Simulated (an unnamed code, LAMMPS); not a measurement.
## Molecular dynamics of glassy 64SiO2-28Al2O3-4SrO-4Li2O (mol %) (88 atoms)

Aim: follow glassy 64SiO2-28Al2O3-4SrO-4Li2O (mol %) (88 atoms) for a short time with forces from DFT, then look at structure and electrons in the last frame.

Main program and level: unnamed code; Kohn-Sham DFT, PBE, PAW (set soft_2), plane waves.

## Step 1: Set-up

The cell holds 88 atoms: 16 Si, 14 Al, 1 Sr, 2 Li and 55 O. Cell: a = 10.277 Å, b = 10.277 Å, c = 10.277 Å, α = 90.0°, β = 90.0°, γ = 90.0°. 88 atoms (16 Si, 14 Al, 1 Sr, 2 Li, 55 O) placed at random at 2.58 g/cm³, melted at 4000 K for 10 ps at fixed volume with the Morse and Coulomb pair potential with partial charges (Pedone, Malavasi, Menziani, Cormack and Segre, J. Phys. Chem. B 110, 11780 (2006)). Quenched from 4000 K to 300 K at 200 K/ps and fixed volume, held 10 ps at zero pressure.

What the set-up can't give: The quench rate of 200 K/ps far exceeds what a furnace or splat quench reaches, so expect more defects and frozen-in strain than in a real sample. The network of bonds at the start is that of the classical potential that made the cell. The Brillouin zone is sampled at Γ only, in a cell whose shortest periodic width is 10 Å.

## Step 2: The classical run that made the cell

A classical potential makes the cell.

This step: classical MD, Morse and Coulomb pair potential with partial charges (Pedone, Malavasi, Menziani, Cormack and Segre, J. Phys. Chem. B 110, 11780 (2006)) (LAMMPS 22 Jul 2025 - Update 4).

The input, in.lmp:

```
# melt-quench of Si16Al14Sr1Li2O55
units metal
atom_style charge
boundary p p p
region box block 0 10.5166 0 10.5166 0 10.5166
create_box 5 box
mass 1 28.0850   # Si
mass 2 26.9815   # Al
mass 3 87.6200   # Sr
mass 4 6.9400   # Li
mass 5 15.9990   # O
create_atoms 1 random 16 382916 NULL overlap 1.5 maxtry 2000
create_atoms 2 random 14 382923 NULL overlap 1.5 maxtry 2000
create_atoms 3 random 1 382930 NULL overlap 1.5 maxtry 2000
create_atoms 4 random 2 382937 NULL overlap 1.5 maxtry 2000
create_atoms 5 random 55 382944 NULL overlap 1.5 maxtry 2000
pair_style hybrid/overlay pedone 5.5 coul/long 8.0
pair_coeff * * coul/long
pair_coeff 1 5 pedone 0.340554 2.006700 2.100000 1   # Si-O
pair_coeff 2 5 pedone 0.361581 1.900442 2.164818 0.9   # Al-O
pair_coeff 3 5 pedone 0.019623 1.886000 3.328330 3   # Sr-O
pair_coeff 4 5 pedone 0.001114 3.429506 2.681360 1   # Li-O
pair_coeff 5 5 pedone 0.042395 1.379316 3.618701 22   # O-O
set type 1 charge 2.4
set type 2 charge 1.8
set type 3 charge 1.2
set type 4 charge 0.6
set type 5 charge -1.2
kspace_style pppm 1.0e-4
neigh_modify delay 0 every 1 check yes
thermo_style custom step time temp pe press density
thermo_modify norm yes
timestep 0.002
thermo 100
# [... 15 lines left out ...]
fix md all nvt temp 4000 300 0.2
run 9250 post no
unfix md
thermo 1666
fix md all npt temp 300 300 0.2 iso 0 0 2
run 5000 post no
unfix md
write_dump all custom glass.dump id type xs ys zs modify sort id
```

Started as:

```
> lmp -in in.lmp -log none -nocite
```

Numbers of over 12 decimals in the logs are rounded to 6 here.

Output:

```text
LAMMPS (22 Jul 2025 - Update 4)
Created orthogonal box = (0 0 0) to (10.5166 10.5166 10.5166)
Created 16 atoms
Created 14 atoms
Created 1 atoms
Created 2 atoms
Created 55 atoms
PPPM initialization ...
  G vector (1/distance) = 0.38569895
  grid = 12 12 12
  estimated relative force accuracy = 5.0140701e-05
   Step          Time           Temp          PotEng         Press         Density
         0   0              0              0.01715535     799490.15      2.5819781
        76   0.152          0             -15.129012     -25476.212      2.5819781
Minimization stats:
  Stopping criterion = energy tolerance
  Energy initial, next-to-last, final =
    0.0171553498681482  -15.1280243954913  -15.1290117066714
  Force two-norm initial, final = 332.36975 1.6404073
  Iterations, force evaluations = 76 100
   Step          Time           Temp          PotEng         Press         Density
         0   0              4000          -15.129012      15832.049      2.5819781
       500   1              1801.6809     -15.006176      17466.618      2.5819781
      1000   2              1779.0026     -15.050904     -29262.491      2.5819781
   Step          Time           Temp          PotEng         Press         Density
      1000   2              1779.0026     -15.050904     -29262.491      2.5819781
      1666   3.332          4487.8216     -14.626555      5662.054       2.5819781
      2499   4.998          4271.8894     -14.743184     -19896.754      2.5819781
      3332   6.664          4003.22       -14.63586       4126.1561      2.5819781
      4165   8.33           4295.401      -14.60703       3703.6835      2.5819781
      4998   9.996          3780.6382     -14.654309      1476.153       2.5819781
      5831   11.662         4250.903      -14.619603      10871.954      2.5819781
[... 1 line left out ...]
   Step          Time           Temp          PotEng         Press         Density
[... 12 lines left out ...]
   Step          Time           Temp          PotEng         Press         Density
[... 1 line left out ...]
     16660   33.32          299.25909     -15.324503      9560.3584      2.7624821
     18326   36.652         298.41462     -15.332517     -6651.1968      2.7442713
     19992   39.984         320.29558     -15.329305     -16768.603      2.7266382
     20250   40.5           306.78157     -15.339955      7924.3404      2.7667541
```

## Step 3: Dynamics at 900 K

A Nosé–Hoover thermostat steers the temperature while disturbing the dynamics little. The time step is 1.0 fs.

The input, input.yaml:

```yaml
crystal:
  lattice:
    - [10.27707, 0.0, 0.0]
    - [0.0, 10.27707, 0.0]
    - [0.0, 0.0, 10.27707]
  atoms:
    - { symbol: Si, position: [0.749, 0.15469, 0.72705] }
    - { symbol: Si, position: [0.61855, 0.56651, 0.81149] }
    - { symbol: Si, position: [0.40579, 0.44139, 0.19413] }
    - { symbol: Si, position: [0.62275, 0.23231, 0.22102] }
    - { symbol: Si, position: [0.88728, 0.14135, 0.31216] }
    - { symbol: Si, position: [0.36899, 0.44864, 0.67878] }
    - { symbol: Si, position: [0.22851, 0.44161, 0.94215] }
    - { symbol: Si, position: [0.94134, 0.92684, 0.92859] }
    - { symbol: Si, position: [0.77149, 0.41145, 0.0048] }
    - { symbol: Si, position: [0.13546, 0.49003, 0.33363] }
    - { symbol: Si, position: [0.25848, 0.01908, 0.23595] }
    - { symbol: Si, position: [0.00524, 0.84674, 0.60995] }
    - { symbol: Si, position: [0.74148, 0.80771, 0.70843] }
    - { symbol: Si, position: [0.28, 0.15873, 0.96619] }
    - { symbol: Si, position: [0.82149, 0.87178, 0.20704] }
    - { symbol: Si, position: [0.61285, 0.54907, 0.38459] }
    - { symbol: Al, position: [0.07648, 0.79681, 0.32502] }
    - { symbol: Al, position: [0.05648, 0.12028, 0.74122] }
    - { symbol: Al, position: [0.50083, 0.7891, 0.53258] }
    - { symbol: Al, position: [0.15557, 0.7111, 0.83662] }
    - { symbol: Al, position: [0.12629, 0.20802, 0.45656] }
    - { symbol: Al, position: [0.00421, 0.22395, 0.03609] }
    - { symbol: Al, position: [0.57488, 0.03295, 0.55213] }
    - { symbol: Al, position: [0.55025, 0.28386, 0.52241] }
    - { symbol: Al, position: [0.55494, 0.94701, 0.27638] }
    - { symbol: Al, position: [0.88143, 0.58472, 0.21637] }
    - { symbol: Al, position: [0.21548, 0.6799, 0.53565] }
    - { symbol: Al, position: [0.57658, 0.09655, 0.98711] }
    - { symbol: Al, position: [0.32216, 0.1546, 0.67661] }
    - { symbol: Al, position: [0.48552, 0.82045, 0.85287] }
    - { symbol: Sr, position: [0.88856, 0.42154, 0.57638] }
    - { symbol: Li, position: [0.60258, 0.69887, 0.09536] }
    - { symbol: Li, position: [0.25174, 0.87129, 0.99062] }
    - { symbol: O, position: [0.7305, 0.63734, 0.7378] }
    - { symbol: O, position: [0.6826, 0.44935, 0.88756] }
    - { symbol: O, position: [0.12598, 0.64107, 0.39383] }
    - { symbol: O, position: [0.39664, 0.95926, 0.24702] }
    - { symbol: O, position: [0.16569, 0.1777, 0.61287] }
    - { symbol: O, position: [0.67282, 0.83285, 0.20561] }
    - { symbol: O, position: [0.02644, 0.5076, 0.22964] }
    - { symbol: O, position: [0.69135, 0.131, 0.86903] }
    - { symbol: O, position: [0.17049, 0.29442, 0.99219] }
    - { symbol: O, position: [0.89766, 0.1972, 0.72023] }
    - { symbol: O, position: [0.82434, 0.87732, 0.82643] }
    - { symbol: O, position: [0.1553, 0.89544, 0.22335] }
    - { symbol: O, position: [0.60302, 0.09119, 0.16814] }
    - { symbol: O, position: [0.44059, 0.05183, 0.64625] }
    - { symbol: O, position: [0.85424, 0.79972, 0.59758] }
    - { symbol: O, position: [0.84126, 0.99197, 0.30183] }
    - { symbol: O, position: [0.14228, 0.56546, 0.91511] }
    - { symbol: O, position: [0.2379, 0.11707, 0.82908] }
    - { symbol: O, position: [0.20918, 0.11747, 0.34158] }
    - { symbol: O, position: [0.79422, 0.54861, 0.08486] }
    - { symbol: O, position: [0.99156, 0.07983, 0.92002] }
    - { symbol: O, position: [0.25792, 0.07099, 0.08423] }
    - { symbol: O, position: [0.4001, 0.30939, 0.6227] }
    - { symbol: O, position: [0.53931, 0.15333, 0.43175] }
    - { symbol: O, position: [0.96728, 0.19365, 0.18753] }
    - { symbol: O, position: [0.86523, 0.90457, 0.06309] }
    - { symbol: O, position: [0.47706, 0.306, 0.21824] }
    - { symbol: O, position: [0.58856, 0.82296, 0.69194] }
    - { symbol: O, position: [0.5718, 0.90941, 0.44321] }
    - { symbol: O, position: [0.66157, 0.25537, 0.64652] }
    - { symbol: O, position: [0.68362, 0.32012, 0.10065] }
    - { symbol: O, position: [0.96797, 0.16744, 0.43646] }
    - { symbol: O, position: [0.03106, 0.96594, 0.69638] }
    - { symbol: O, position: [0.90756, 0.33979, 0.97582] }
    - { symbol: O, position: [0.50836, 0.95259, 0.94352] }
    - { symbol: O, position: [0.71708, 0.02889, 0.64034] }
    - { symbol: O, position: [0.58096, 0.41993, 0.45263] }
    - { symbol: O, position: [0.06714, 0.82617, 0.92752] }
    - { symbol: O, position: [0.2869, 0.40667, 0.80739] }
    - { symbol: O, position: [0.49368, 0.51798, 0.74148] }
    - { symbol: O, position: [0.33996, 0.7902, 0.53646] }
    - { symbol: O, position: [0.56669, 0.68261, 0.9106] }
    - { symbol: O, position: [0.57199, 0.65578, 0.48473] }
    - { symbol: O, position: [0.31849, 0.77184, 0.84474] }
    - { symbol: O, position: [0.34017, 0.46479, 0.05297] }
    - { symbol: O, position: [0.76997, 0.54909, 0.34328] }
    - { symbol: O, position: [0.42719, 0.1978, 0.97136] }
    - { symbol: O, position: [0.10652, 0.38606, 0.44018] }
    - { symbol: O, position: [0.09194, 0.72132, 0.66991] }
    - { symbol: O, position: [0.75225, 0.22678, 0.31498] }
    - { symbol: O, position: [0.28816, 0.54509, 0.59839] }
    - { symbol: O, position: [0.51237, 0.55256, 0.24948] }
    - { symbol: O, position: [0.27819, 0.45505, 0.284] }
    - { symbol: O, position: [0.06966, 0.86457, 0.47379] }
    - { symbol: O, position: [0.91657, 0.75176, 0.25469] }
kpoints:
  mp_grid: { grid: [1, 1, 1] }
hamiltonian:
  xc: pbe
scf:
  occupations: { method: fermi_dirac, width: 0.078 }
output:
  forces: true
md:
  timestep: 1.0
  n_steps: 291
  ensemble: nvt_nose_hoover
  temperature: 900
  initial_velocities: maxwell_boltzmann
  seed: 8204
```

Started as:

```
> dft run input.yaml --threads 4 --pin off --max-ram 8192MiB --backend cpu --events-out ev --progress --plain --runs-dir out
```

Output:

```text
Warning: md: disabling space-group detection — thermal motion breaks the input geometry's symmetry, so no spatial operation reduces the k-mesh or symmetrises the density; time reversal is kept, so that k and −k are solved as one point where they differ and the mesh holds both, and exact exchange and, on two spinor components, a DFT+U term hold to it where the run has them: [...]
Engine: dft, x86_64-unknown-linux-gnu
Pseudopotentials: kind: paw
Pseudopotential: Si, paw, valence charge 4, recommended cutoff 420 eV (normal), Si.paw
Pseudopotential: Al, paw, valence charge 3, recommended cutoff 420 eV (normal), Al.paw
Pseudopotential: Sr, paw, valence charge 10, recommended cutoff 420 eV (normal), Sr.paw
Pseudopotential: Li, paw, valence charge 3, recommended cutoff 420 eV (normal), Li.paw
Pseudopotential: O, paw, valence charge 6, recommended cutoff 420 eV (normal), O.paw
Functional definition: PBE
  parameter kappa = 0.804
  parameter beta = 0.066725
  exchange = pbe_x(kappa = kappa, mu = beta*pi^2/3)
  correlation = pbe_c(beta = beta)
Crystal: 88 atoms, lattice volume = 1085.445 Å³
Basis set: ecut = 420 eV, 21247 PW (Γ), exchange–correlation on 144×144×144 points (8 copies of the dense FFT grid, shifted against one another)
Bands: 314, of which v1, the nominal top of the filled ones, is band 226 counted from 1 (225 counted from 0)
Symmetry: 1 space group operations
k-points: 1
Non-local potential: Si, projectors of the file, l = 0: 2, l = 1: 2, l = 2: 2
Non-local potential: Al, projectors of the file, l = 0: 2, l = 1: 2, l = 2: 1
Non-local potential: Sr, projectors of the file, l = 0: 3, l = 1: 2, l = 2: 2
Non-local potential: Li, projectors of the file, l = 0: 3, l = 1: 2, l = 2: 1
Non-local potential: O, projectors of the file, l = 0: 2, l = 1: 2, l = 2: 1
PAW form: soft (Blöchl's): semilocal exchange-correlation on the pseudo side does not see the compensation charge
PAW one-centre angular grid: Si, 110 points (default); XC on 64 Gauss nodes
PAW one-centre angular grid: Al, 110 points (default); XC on 64 Gauss nodes
PAW one-centre angular grid: Sr, 110 points (default); XC on 64 Gauss nodes
PAW one-centre angular grid: Li, 110 points (default); XC on 64 Gauss nodes
PAW one-centre angular grid: O, 110 points (default); XC on 64 Gauss nodes
Initial density: superposition of atomic densities (neutral atoms: chi_scale 0, normalization atom), corrected by the library's trained network
Initial wavefunctions: pseudopotential atomic-orbital guess
Functional: x = pbe(κ = 0.804, μ = 0.219515), c = pbe(β = 0.066725)
SCF iter   1: F=—  HF=-52958.048362 eV  |F-HF|=—  |Δ(HF+E_count)|=         —  Δρ=2.29e-3  dr2=6.57e-2  ethr=1.77e-3  ⟨swp⟩=7.0  Hψ=1620  notcnv=0  defer=16
preconditioner: auto → Resta (q_TF=auto, 2.358 Å⁻¹)  ε∞=3.2  [insulator: Δε(μ)=3.710 eV  Ē_g=16.001 eV  σ=0.078 eV  W_gap=1.00  n_scr=250 (ndim 8)  ℏωp=23.8 eV  f_vac=0.100  D(μ)=0.00/eV (n_scr^D=0)  ε∞_Penn≈3.2]
SCF iter   2: F=—  HF=-52958.056370 eV  |F-HF|=—  |Δ(HF+E_count)|=   8.01e-3  Δρ=1.22e-3  dr2=1.52e-2  ethr=1.45e-5  ⟨swp⟩=2.0  Hψ=484  notcnv=0  defer=47
SCF iter   3: F=—  HF=-52958.059794 eV  |F-HF|=—  |Δ(HF+E_count)|=   3.42e-3  Δρ=5.01e-4  dr2=3.76e-3  ethr=3.37e-6  ⟨swp⟩=2.0  Hψ=398  notcnv=0  defer=47
SCF iter   4: F=—  HF=-52958.060112 eV  |F-HF|=—  |Δ(HF+E_count)|=   3.18e-4  Δρ=1.37e-4  dr2=2.50e-4  ethr=8.32e-7  ⟨swp⟩=2.0  Hψ=396  notcnv=0  defer=47
SCF iter   5: F=—  HF=-52958.060168 eV  |F-HF|=—  |Δ(HF+E_count)|=   5.66e-5  Δρ=7.04e-5  dr2=4.96e-5  ethr=5.54e-8  ⟨swp⟩=2.0  Hψ=407  notcnv=0  defer=47
SCF iter   6: F=—  HF=-52958.061897 eV  |F-HF|=—  |Δ(HF+E_count)|=   1.73e-3  Δρ=3.26e-5  dr2=9.76e-6  ethr=1.10e-8  ⟨swp⟩=2.0  Hψ=458  notcnv=0  defer=47
SCF iter   7: F=—  HF=-52958.061898 eV  |F-HF|=—  |Δ(HF+E_count)|=   1.02e-6  Δρ=8.44e-6  dr2=9.16e-7  ethr=2.16e-9  ⟨swp⟩=2.0  Hψ=417  notcnv=0  defer=47
[...]
md step     5: t =     5.00 fs  T =   876.4 K  F+E_penalty+E_count = -52957.79085074 eV  E_kin = 9.855476 eV  conserved = -52947.93545487 eV  (5 SCF iters)
md step     7: t =     7.00 fs  T =   870.3 K  F+E_penalty+E_count = -52957.72107394 eV  E_kin = 9.787091 eV  conserved = -52947.93433997 eV  (3 SCF iters)
md step     9: t =     9.00 fs  T =   878.0 K  F+E_penalty+E_count = -52957.80931810 eV  E_kin = 9.873874 eV  conserved = -52947.93632694 eV  (4 SCF iters)
md step    11: t =    11.00 fs  T =   888.1 K  F+E_penalty+E_count = -52957.92492210 eV  E_kin = 9.986742 eV  conserved = -52947.93978682 eV  (4 SCF iters)
md step    13: t =    13.00 fs  T =   881.2 K  F+E_penalty+E_count = -52957.84903328 eV  E_kin = 9.909677 eV  conserved = -52947.94181207 eV  (3 SCF iters)
md step    15: t =    15.00 fs  T =   845.5 K  F+E_penalty+E_count = -52957.44541528 eV  E_kin = 9.508121 eV  conserved = -52947.94076591 eV  (4 SCF iters)
md step    17: t =    17.00 fs  T =   785.0 K  F+E_penalty+E_count = -52956.76034928 eV  E_kin = 8.827928 eV  conserved = -52947.93731536 eV  (3 SCF iters)
md step    19: t =    19.00 fs  T =   716.8 K  F+E_penalty+E_count = -52955.98759954 eV  E_kin = 8.061124 eV  conserved = -52947.93354734 eV  (3 SCF iters)
md step    21: t =    21.00 fs  T =   660.2 K  F+E_penalty+E_count = -52955.34531807 eV  E_kin = 7.424257 eV  conserved = -52947.93138511 eV  (4 SCF iters)
md step    23: t =    23.00 fs  T =   626.3 K  F+E_penalty+E_count = -52954.95988803 eV  E_kin = 7.043372 eV  conserved = -52947.93141862 eV  (4 SCF iters)
md step    25: t =    25.00 fs  T =   615.0 K  F+E_penalty+E_count = -52954.82752010 eV  E_kin = 6.915685 eV  conserved = -52947.93286844 eV  (4 SCF iters)
[...]
md step   283: t =   283.00 fs  T =   818.8 K  F+E_penalty+E_count = -52954.19869233 eV  E_kin = 9.208222 eV  conserved = -52947.93037625 eV  (4 SCF iters)
md step   285: t =   285.00 fs  T =   840.9 K  F+E_penalty+E_count = -52954.43850880 eV  E_kin = 9.456346 eV  conserved = -52947.93158214 eV  (4 SCF iters)
md step   287: t =   287.00 fs  T =   868.7 K  F+E_penalty+E_count = -52954.74198761 eV  E_kin = 9.769149 eV  conserved = -52947.93258868 eV  (4 SCF iters)
md step   289: t =   289.00 fs  T =   898.1 K  F+E_penalty+E_count = -52955.06131850 eV  E_kin = 10.099706 eV  conserved = -52947.93234860 eV  (3 SCF iters)
md step   291: t =   291.00 fs  T =   930.7 K  F+E_penalty+E_count = -52955.41508248 eV  E_kin = 10.465744 eV  conserved = -52947.93149260 eV  (8 SCF iters)
SCF converged after 8 iterations
Free energy (F): -52955.415082 eV
Harris-Foulkes:  -52955.415082 eV  (|F-HF|=5.23e-9)
Internal energy: -52955.415082 eV  (E = F + TS)
E sigma→0 (E₀):  -52955.415082 eV
Fermi energy:    5.853903 eV
--- Per-component energies (eV) ---
  E_band       = -1671.302795
  E_kinetic    = 11168.665997
  E_local      = -27877.601600  (includes V_loc(G=0)·N_el)
  E_nonlocal   = 3300.051589
  E_hartree    = 10250.949492
  E_xc         = -5744.342537
  E_vxc        = -6590.418637  (∫ρ·V_xc dr)
  E_paw        = -26224.364408  (= ΣΔE_a)
  E_vpaw       = -2174.048874  (= ΣTr[D̂ρ^β])
  E_aug_tail   = 0.139421  (compensation charges beyond the density's cutoff)
  E_ewald      = -17828.913036
  E_smearing   = -0.000000  (= −TS)
  E_closure    = 0.000000  (closes the sum)
  Σ components = -52955.415082   (vs F -52955.415082, Δ=0.00e0)
--- Forces (eV/Å), atoms counted from 1 ---
  atom   1  Si     1.19139262     0.89956155    -1.39283506
  atom   2  Si    -0.38701539     1.05793625     2.53017214
  atom   3  Si    -2.05438106    -1.08744189     0.51407569
  atom   4  Si     2.32639330    -0.61260754     1.37002674
  atom   5  Si     1.34111099     3.77871230    -0.02702100
  atom   6  Si    -0.50470222    -1.09507642     1.18678157
  atom   7  Si    -0.35146159     0.93324153     0.98949190
  atom   8  Si     0.14492044     4.45437559    -0.03827226
  atom   9  Si    -6.51530633     1.02731139     0.01734634
  atom  10  Si     0.21848340    -1.96921829    -1.11611794
  atom  11  Si     1.34144028     0.55643183    -0.53733145
  atom  12  Si    -2.60088679     0.14691755     2.97654638
  atom  13  Si    -0.95330302    -1.35856811    -3.77788877
  atom  14  Si    -0.45613607    -0.69499819    -0.27117267
[...]
atom  87  O      0.07551637     1.99704220     0.68507740
  atom  88  O     -1.33731208    -1.06225471     0.63793162
  max |Σ_I F_I| component: 1.24e-4 eV/Å
--- MD trajectory: 291 steps, t = 0.0 → 291.0 fs ---
  final state: T = 930.7 K   F+E_penalty+E_count = -52955.41508248 eV   E_kin = 10.465744 eV
  conserved energy: peak-to-peak 1.466e-2 eV (1.666e-4 eV/atom) over 291.0 fs
```

Run time: 11 min. Hardware: 4 threads of Intel Xeon 6975P-C (Granite Rapids), shared host; peak memory 1.5 GiB; 39 min of CPU time.

Reading the cycles: dr2 is the Hartree energy of the density residual (eV), the measure of convergence; HF is the Harris–Foulkes estimate of the energy, which meets the free energy F at convergence.

The program notes that it switched symmetry off.

The trajectory, sampled:

| time (fs) | T (K) | potential (meV/atom) | conserved (meV/atom) |
| --- | --- | --- | --- |
| 0.0 | 900 | 0.0 | 0.00 |
| 19.0 | 717 | 23.6 | 0.08 |
| 39.0 | 766 | 18.5 | 0.04 |
| 58.0 | 807 | 16.2 | 0.05 |
| 78.0 | 780 | 23.5 | 0.07 |
| 97.0 | 784 | 27.8 | 0.06 |
| 116.0 | 778 | 33.5 | 0.06 |
| 136.0 | 935 | 18.6 | 0.06 |
| 155.0 | 852 | 32.7 | 0.13 |
| 175.0 | 877 | 31.7 | 0.10 |
| 194.0 | 869 | 34.0 | 0.12 |
| 213.0 | 903 | 30.9 | 0.10 |
| 233.0 | 884 | 34.3 | 0.14 |
| 252.0 | 963 | 24.9 | 0.09 |
| 272.0 | 802 | 45.6 | 0.11 |
| 291.0 | 931 | 30.1 | 0.11 |

Mean square displacement from the first frame to the last: Si 0.11 Å², Al 0.12 Å², Sr 0.65 Å², Li 0.73 Å², O 0.18 Å².

[end of part 1 of 3]

[Logs are printed without paths, hosts, clocks, repeated set-up lines and the standing remarks that a program may print on its own settings, such as how far it seeks lower states.]

[Hosts, paths, dates, database ids (printed as entryN), source tags and the programs' standing remarks are cut or masked in the printed files.]
